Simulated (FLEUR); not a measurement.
# RbMnF3: which magnetic order is lowest, part 2 of 2

A self-consistent run ends on one state, which hangs on the start. Several orders of RbMnF3 are started in FLEUR and their energies compared.

FLEUR MaX-R8.1; PBE with U = 4 eV on Mn d; all-electron FLAPW, Dirac cores, scalar-relativistic bands.

So far, largest spin moment in the muffin-tin sphere (μB): step 2 (start 1: ferro +) 4.74; step 3 (order 2, typed as antiferro q=(0,0,1/2) +-) 4.72; step 4 (start 3: antiferro q=(0,1/2,1/2) +-) 4.71.

## 5. Run 4 (antiferro q=(1/2,1/2,1/2) +-)

Reversing part of the moments tests the sign of the couplings between them.

This order needs a doubled cell of 10 atoms. The mesh is halved along the doubled vector, so that both cells sample the same points. The k list default-1 (kpts.xml, not shown) is a Γ-centred 3×6×6 mesh.

The input, inp.xml:

```
<?xml version="1.0" encoding="UTF-8" standalone="no"?>
<fleurInput fleurInputVersion="0.39">
   <comment>
      RbMnF3
   </comment>
   <calculationSetup>
      <cutoffs Kmax="4.26" Gmax="12.8" GmaxXC="12.8" numbands="0"/>
      <scfLoop itmax="120" minDistance="0.0001" maxIterBroyd="15" imix="Anderson" alpha="0.05" precondParam="0.0" spinf="2.0" sdNocoIR="T"/>
      <coreElectrons ctail="T" frcor="F" kcrel="0" coretail_lmax="0"/>
      <xcFunctional name="pbe" relativisticCorrections="F"/>
      <magnetism jspins="2"/>
      <soc l_soc="F" theta="0.0" phi="0.0" spav="F"/>
      <expertModes spex="0" secvar="F"/>
      <geometryOptimization l_f="F" forcealpha="1.0" forcemix="BFGS" epsdisp="0.00001" epsforce="0.00001"/>
      <ldaU l_linMix="F" mixParam="0.05" spinf="1.0"/>
   </calculationSetup>
   <cell>
      <bzIntegration valenceElectrons="90.0" mode="hist" fermiSmearingEnergy="0.00183747">
         <kPointListSelection listName="default-1"/>
         <xi:include xmlns:xi="http://www.w3.org/2001/XInclude" href="kpts.xml"> </xi:include>
      </bzIntegration>
      <xi:include xmlns:xi="http://www.w3.org/2001/XInclude" href="sym.xml"> </xi:include>
      <bulkLattice scale="1.0">
         <bravaisMatrix>
            <row-1>   15.9964263491993357     0.0000000000000000     0.0000000000000000</row-1>
            <row-2>    7.9982131745996679     7.9982131745996679     0.0000000000000000</row-2>
            <row-3>    7.9982131745996679     0.0000000000000000     7.9982131745996679</row-3>
         </bravaisMatrix>
      </bulkLattice>
   </cell>
   <atomSpecies>
      <species name="Rubidium (Rb)" element="Rb" atomicNumber="37">
         <mtSphere radius="2.8" gridPoints="925" logIncrement="0.014"/>
         <atomicCutoffs lmax="10" lnonsphr="8"/>
         <electronConfig flipSpins="F">
            <coreConfig>(1s1/2) (2s1/2) (2p1/2) (2p3/2) (3s1/2) (3p1/2) (3p3/2) (3d3/2) (3d5/2)</coreConfig>
            <valenceConfig>(4s1/2) (4p1/2) (4p3/2) (5s1/2)</valenceConfig>
            <stateOccupation state="(5s1/2)" spinUp="0.500000" spinDown="0.500000"/>
         </electronConfig>
         <energyParameters s="5" p="5" d="4" f="4"/>
         <lo type="SCLO" l="0" n="4" eDeriv="0"/>
         <lo type="SCLO" l="1" n="4" eDeriv="0"/>
      </species>
      <species name="Manganese 4.501" element="Mn" atomicNumber="25">
         <mtSphere radius="2.49" gridPoints="823" logIncrement="0.015"/>
         <atomicCutoffs lmax="10" lnonsphr="8"/>
         <electronConfig flipSpins="F">
            <coreConfig>(1s1/2) (2s1/2) (2p1/2) (2p3/2)</coreConfig>
            <valenceConfig>(3s1/2) (3p1/2) (3p3/2) (4s1/2) (3d3/2) (3d5/2)</valenceConfig>
            <stateOccupation state="(3d3/2)" spinUp="1.7505" spinDown="0.2495"/>
            <stateOccupation state="(3d5/2)" spinUp="3.0" spinDown="0.0"/>
         </electronConfig>
         <energyParameters s="4" p="4" d="3" f="4"/>
         <ldaU l="2" U="4.0" J="0.0" l_amf="F"/>
         <lo type="SCLO" l="0" n="3" eDeriv="0"/>
         <lo type="SCLO" l="1" n="3" eDeriv="0"/>
      </species>
      <species name="Manganese -4.501" element="Mn" atomicNumber="25">
         <mtSphere radius="2.49" gridPoints="823" logIncrement="0.015"/>
         <atomicCutoffs lmax="10" lnonsphr="8"/>
         <electronConfig flipSpins="F">
            <coreConfig>(1s1/2) (2s1/2) (2p1/2) (2p3/2)</coreConfig>
            <valenceConfig>(3s1/2) (3p1/2) (3p3/2) (4s1/2) (3d3/2) (3d5/2)</valenceConfig>
            <stateOccupation state="(3d3/2)" spinUp="0.2495" spinDown="1.7505"/>
            <stateOccupation state="(3d5/2)" spinUp="0.0" spinDown="3.0"/>
         </electronConfig>
         <energyParameters s="4" p="4" d="3" f="4"/>
         <ldaU l="2" U="4.0" J="0.0" l_amf="F"/>
         <lo type="SCLO" l="0" n="3" eDeriv="0"/>
         <lo type="SCLO" l="1" n="3" eDeriv="0"/>
      </species>
      <species name="Fluorine (F)" element="F" atomicNumber="9">
         <mtSphere radius="1.41" gridPoints="467" logIncrement="0.023"/>
         <atomicCutoffs lmax="6" lnonsphr="4"/>
         <electronConfig flipSpins="F">
            <coreConfig>(1s1/2)</coreConfig>
            <valenceConfig>(2s1/2) (2p1/2) (2p3/2)</valenceConfig>
            <stateOccupation state="(2p1/2)" spinUp="0.833333" spinDown="0.833333"/>
            <stateOccupation state="(2p3/2)" spinUp="1.666667" spinDown="1.666667"/>
         </electronConfig>
         <energyParameters s="2" p="2" d="3" f="4"/>
      </species>
   </atomSpecies>
   <atomGroups>
      <atomGroup species="Rubidium (Rb)">
         <relPos label="                   1">-1.000/4.000 .0000000000 .0000000000</relPos>
         <relPos label="                   2">1.000/4.000 .0000000000 .0000000000</relPos>
         <force calculate="T" relaxXYZ="TTT"/>
      </atomGroup>
      <atomGroup species="Manganese 4.501">
         <relPos label="                   3">1.000/2.000 1.000/2.000 1.000/2.000</relPos>
         <force calculate="T" relaxXYZ="TTT"/>
      </atomGroup>
      <atomGroup species="Manganese -4.501">
         <relPos label="                   4">.0000000000 1.000/2.000 1.000/2.000</relPos>
         <force calculate="T" relaxXYZ="TTT"/>
      </atomGroup>
      <atomGroup species="Fluorine (F)">
         <relPos label="                   5">-1.000/4.000 .0000000000 1.000/2.000</relPos>
         <relPos label="                   6">1.000/4.000 .0000000000 1.000/2.000</relPos>
         <relPos label="                   7">-1.000/4.000 1.000/2.000 .0000000000</relPos>
         <relPos label="                   8">1.000/4.000 1.000/2.000 .0000000000</relPos>
         <force calculate="T" relaxXYZ="TTT"/>
      </atomGroup>
      <atomGroup species="Fluorine (F)">
         <relPos label="                   9">1.000/4.000 1.000/2.000 1.000/2.000</relPos>
         <relPos label="                  10">-1.000/4.000 1.000/2.000 1.000/2.000</relPos>
         <force calculate="T" relaxXYZ="TTT"/>
      </atomGroup>
   </atomGroups>
   <output dos="F" band="F" slice="F">
      <bandDOS minEnergy="-.5*Htr" maxEnergy="0.5*Htr" sigma="0.015" storeEVData="T"/>
      <plotting iplot="0" polar="F">
         <plot TwoD="T" vec1="  1.0  0.0  0.0" vec2="  0.0  1.0  0.0" vec3="  0.0  0.0  1.0" zero="  0.0  0.0  0.0" file="plot"/>
      </plotting>
      <moessbauerParams electricFieldGradient="F" isomerShift="F" coreHyperfine="F" valenceHyperfine="F"/>
   </output>
</fleurInput>
```

The input, crystal.txt:

```
RbMnF3
&input film=F cartesian=F /
8.46494428000  0.00000000000  0.00000000000
4.23247214000  4.23247214000  0.00000000000
4.23247214000  0.00000000000  4.23247214000
1.8897261246
1.0 1.0 1.0

10
37 0.00000000000  0.00000000000  0.00000000000
37 0.50000000000  0.00000000000  0.00000000000
25 0.75000000000  0.50000000000  0.50000000000 : 4.501
25 0.25000000000  0.50000000000  0.50000000000 : -4.501
9 0.00000000000  0.00000000000  0.50000000000
9 0.50000000000  0.00000000000  0.50000000000
9 0.00000000000  0.50000000000  0.00000000000
9 0.50000000000  0.50000000000  0.00000000000
9 0.50000000000  0.50000000000  0.50000000000
9 0.00000000000  0.50000000000  0.50000000000

&kpt div1=3 div2=6 div3=6 gamma=T /
```

Launch:

```console
$ OMP_NUM_THREADS=1 inpgen -f crystal.txt > inpgen.log  # inp.xml is then edited as shown
$ OMP_NUM_THREADS=1 mpirun -n 4 fleur_MPI > fleur.log
```

The job ended after 4.4 min (4 MPI ranks of Intel Xeon Platinum 8259CL at 2.50GHz (Skylake/Cascade Lake), shared host; peak memory 0.73 GiB).

This step gave:

```yaml
free_energy: -241634.5200 eV
program_s_band_gap_on_this_mesh_in_a_metal_only_a_level_spacing: 4.451 eV
magnetization: 0 μB
final_state: antiferromagnetic
largest_moment: 4.699 μB
```

It lies 24.8 meV a seeded atom under the first start, and its largest moment is 4.70 μB against 4.74 μB.

## 6. Run 5 (no spin polarisation)

A spinless run shows what the cell costs with no moments; under a U that can hold a penalty on part-filled orbitals beside the lost exchange.

The k list default-1 (kpts.xml, not shown) is a Γ-centred 6×6×6 mesh.

The input, inp.xml:

```
<?xml version="1.0" encoding="UTF-8" standalone="no"?>
<fleurInput fleurInputVersion="0.39">
   <comment>
      RbMnF3
   </comment>
   <calculationSetup>
      <cutoffs Kmax="4.26" Gmax="12.8" GmaxXC="12.8" numbands="0"/>
      <scfLoop itmax="120" minDistance="0.0001" maxIterBroyd="15" imix="Anderson" alpha="0.05" precondParam="0.0" spinf="2.0" sdNocoIR="T"/>
      <coreElectrons ctail="T" frcor="F" kcrel="0" coretail_lmax="0"/>
      <xcFunctional name="pbe" relativisticCorrections="F"/>
      <magnetism jspins="1"/>
      <soc l_soc="F" theta="0.0" phi="0.0" spav="F"/>
      <expertModes spex="0" secvar="F"/>
      <geometryOptimization l_f="F" forcealpha="1.0" forcemix="BFGS" epsdisp="0.00001" epsforce="0.00001"/>
      <ldaU l_linMix="F" mixParam="0.05" spinf="1.0"/>
   </calculationSetup>
   <cell>
      <bzIntegration valenceElectrons="45.0" mode="hist" fermiSmearingEnergy="0.00183747">
         <kPointListSelection listName="default-1"/>
         <xi:include xmlns:xi="http://www.w3.org/2001/XInclude" href="kpts.xml"> </xi:include>
      </bzIntegration>
      <xi:include xmlns:xi="http://www.w3.org/2001/XInclude" href="sym.xml"> </xi:include>
      <bulkLattice scale="1.0">
         <bravaisMatrix>
            <row-1>    7.9982131745996679     0.0000000000000000     0.0000000000000000</row-1>
            <row-2>    0.0000000000000000     7.9982131745996679     0.0000000000000000</row-2>
            <row-3>    0.0000000000000000     0.0000000000000000     7.9982131745996679</row-3>
         </bravaisMatrix>
      </bulkLattice>
   </cell>
   <atomSpecies>
      <species name="Rubidium (Rb)" element="Rb" atomicNumber="37">
         <mtSphere radius="2.8" gridPoints="925" logIncrement="0.014"/>
         <atomicCutoffs lmax="10" lnonsphr="8"/>
         <electronConfig flipSpins="F">
            <coreConfig>(1s1/2) (2s1/2) (2p1/2) (2p3/2) (3s1/2) (3p1/2) (3p3/2) (3d3/2) (3d5/2)</coreConfig>
            <valenceConfig>(4s1/2) (4p1/2) (4p3/2) (5s1/2)</valenceConfig>
            <stateOccupation state="(5s1/2)" spinUp="0.500000" spinDown="0.500000"/>
         </electronConfig>
         <energyParameters s="5" p="5" d="4" f="4"/>
         <lo type="SCLO" l="0" n="4" eDeriv="0"/>
         <lo type="SCLO" l="1" n="4" eDeriv="0"/>
      </species>
      <species name="Manganese (Mn)" element="Mn" atomicNumber="25">
         <mtSphere radius="2.49" gridPoints="823" logIncrement="0.015"/>
         <atomicCutoffs lmax="10" lnonsphr="8"/>
         <electronConfig flipSpins="F">
            <coreConfig>(1s1/2) (2s1/2) (2p1/2) (2p3/2)</coreConfig>
            <valenceConfig>(3s1/2) (3p1/2) (3p3/2) (4s1/2) (3d3/2) (3d5/2)</valenceConfig>
            <stateOccupation state="(3d3/2)" spinUp="1.000000" spinDown="1.000000"/>
            <stateOccupation state="(3d5/2)" spinUp="1.500000" spinDown="1.500000"/>
         </electronConfig>
         <energyParameters s="4" p="4" d="3" f="4"/>
         <ldaU l="2" U="4.0" J="0.0" l_amf="F"/>
         <lo type="SCLO" l="0" n="3" eDeriv="0"/>
         <lo type="SCLO" l="1" n="3" eDeriv="0"/>
      </species>
      <species name="Fluorine (F)" element="F" atomicNumber="9">
         <mtSphere radius="1.41" gridPoints="467" logIncrement="0.023"/>
         <atomicCutoffs lmax="6" lnonsphr="4"/>
         <electronConfig flipSpins="F">
            <coreConfig>(1s1/2)</coreConfig>
            <valenceConfig>(2s1/2) (2p1/2) (2p3/2)</valenceConfig>
            <stateOccupation state="(2p1/2)" spinUp="0.833333" spinDown="0.833333"/>
            <stateOccupation state="(2p3/2)" spinUp="1.666667" spinDown="1.666667"/>
         </electronConfig>
         <energyParameters s="2" p="2" d="3" f="4"/>
      </species>
   </atomSpecies>
   <atomGroups>
      <atomGroup species="Rubidium (Rb)">
         <relPos label="                   1">.0000000000 .0000000000 .0000000000</relPos>
         <force calculate="T" relaxXYZ="TTT"/>
      </atomGroup>
      <atomGroup species="Manganese (Mn)">
         <relPos label="                   2">1.000/2.000 1.000/2.000 1.000/2.000</relPos>
         <force calculate="T" relaxXYZ="TTT"/>
      </atomGroup>
      <atomGroup species="Fluorine (F)">
         <relPos label="                   3">1.000/2.000 .0000000000 1.000/2.000</relPos>
         <relPos label="                   4">1.000/2.000 1.000/2.000 .0000000000</relPos>
         <relPos label="                   5">.0000000000 1.000/2.000 1.000/2.000</relPos>
         <force calculate="T" relaxXYZ="TTT"/>
      </atomGroup>
   </atomGroups>
   <output dos="F" band="F" slice="F">
      <bandDOS minEnergy="-.5*Htr" maxEnergy="0.5*Htr" sigma="0.015" storeEVData="T"/>
      <plotting iplot="0" polar="F">
         <plot TwoD="T" vec1="  1.0  0.0  0.0" vec2="  0.0  1.0  0.0" vec3="  0.0  0.0  1.0" zero="  0.0  0.0  0.0" file="plot"/>
      </plotting>
      <moessbauerParams electricFieldGradient="F" isomerShift="F" coreHyperfine="F" valenceHyperfine="F"/>
   </output>
</fleurInput>
```

The input, crystal.txt:

```
RbMnF3
&input film=F cartesian=F /
4.23247214000  0.00000000000  0.00000000000
0.00000000000  4.23247214000  0.00000000000
0.00000000000  0.00000000000  4.23247214000
1.8897261246
1.0 1.0 1.0

5
37 0.00000000000  0.00000000000  0.00000000000
25 0.50000000000  0.50000000000  0.50000000000
9 0.50000000000  0.00000000000  0.50000000000
9 0.50000000000  0.50000000000  0.00000000000
9 0.00000000000  0.50000000000  0.50000000000

&kpt div1=6 div2=6 div3=6 gamma=T /
```

Elapsed: 27 s, on 4 MPI ranks; peak memory 0.3 GiB.

This step gave:

```yaml
free_energy: -120812.2474 eV
program_s_band_gap_on_this_mesh_in_a_metal_only_a_level_spacing: 9.71e-4 eV
final_state: non-magnetic (no spin polarisation)
```

It lies 4988 meV a seeded atom over the first start.

## 7. The states side by side

Free energies are divided by the number of seeded atoms, so that cells of unlike size compare. Wavevectors q in the names are fractions of the primitive cell's reciprocal vectors.

Orders:

```csv
start,final state,typed order kept,energy over the lowest (meV a seeded atom),largest sphere moment (μB),net moment (μB a primitive cell),mesh matched,CPU time (s)
ferro +,ferromagnetic,yes,24.77,4.736,5,yes,180.9
"antiferro q=(0,0,1/2) +-",antiferromagnetic,yes,15.75,4.723,0,yes,1010
"antiferro q=(0,1/2,1/2) +-",antiferromagnetic,yes,7.539,4.711,0,yes,1648
"antiferro q=(1/2,1/2,1/2) +-",antiferromagnetic,yes,0,4.699,0,yes,1043
no spin polarisation,non-magnetic,-,5013,0,0,yes,109
```

## 8. Summary of results

```
lowest state found                                                       : antiferromagnetic (typed antiferro q=(1/2,1/2,1/2) +-)
largest site spin moment                                                 : 4.70 μB
next finished state                                                      : antiferromagnetic, 7.54 meV a seeded atom higher
spinless run over the lowest (under a U no clean measure of the moments) : 5013 meV a seeded atom
```

What this shows: The lowest state found is antiferromagnetic, reached from the start antiferro q=(1/2,1/2,1/2) +-, with moments up to 4.70 μB. The next finished state costs 7.5 meV a seeded atom. Under a U a spinless run can be left with part-filled orbitals, which the U penalises, or fall into a low-spin state, so its energy is no clean measure of what the moments gain. This is the lowest of 5 finished starts, no proof of the ground state.

[Logs and program files are shortened in this print: banners, set-up blocks, solver, clock and traceback lines can be left out without a mark of their own.]

[Logs are printed without paths, hosts, clocks, repeated set-up lines and the standing remarks that a program may print on its own settings, such as how far it seeks lower states.]

[Hosts, paths, dates, database ids (printed as entryN), source tags and the programs' standing remarks are cut or masked in the printed files.]

[Where a cell is said to come from a database of computed structures, the database is the Materials Project.]
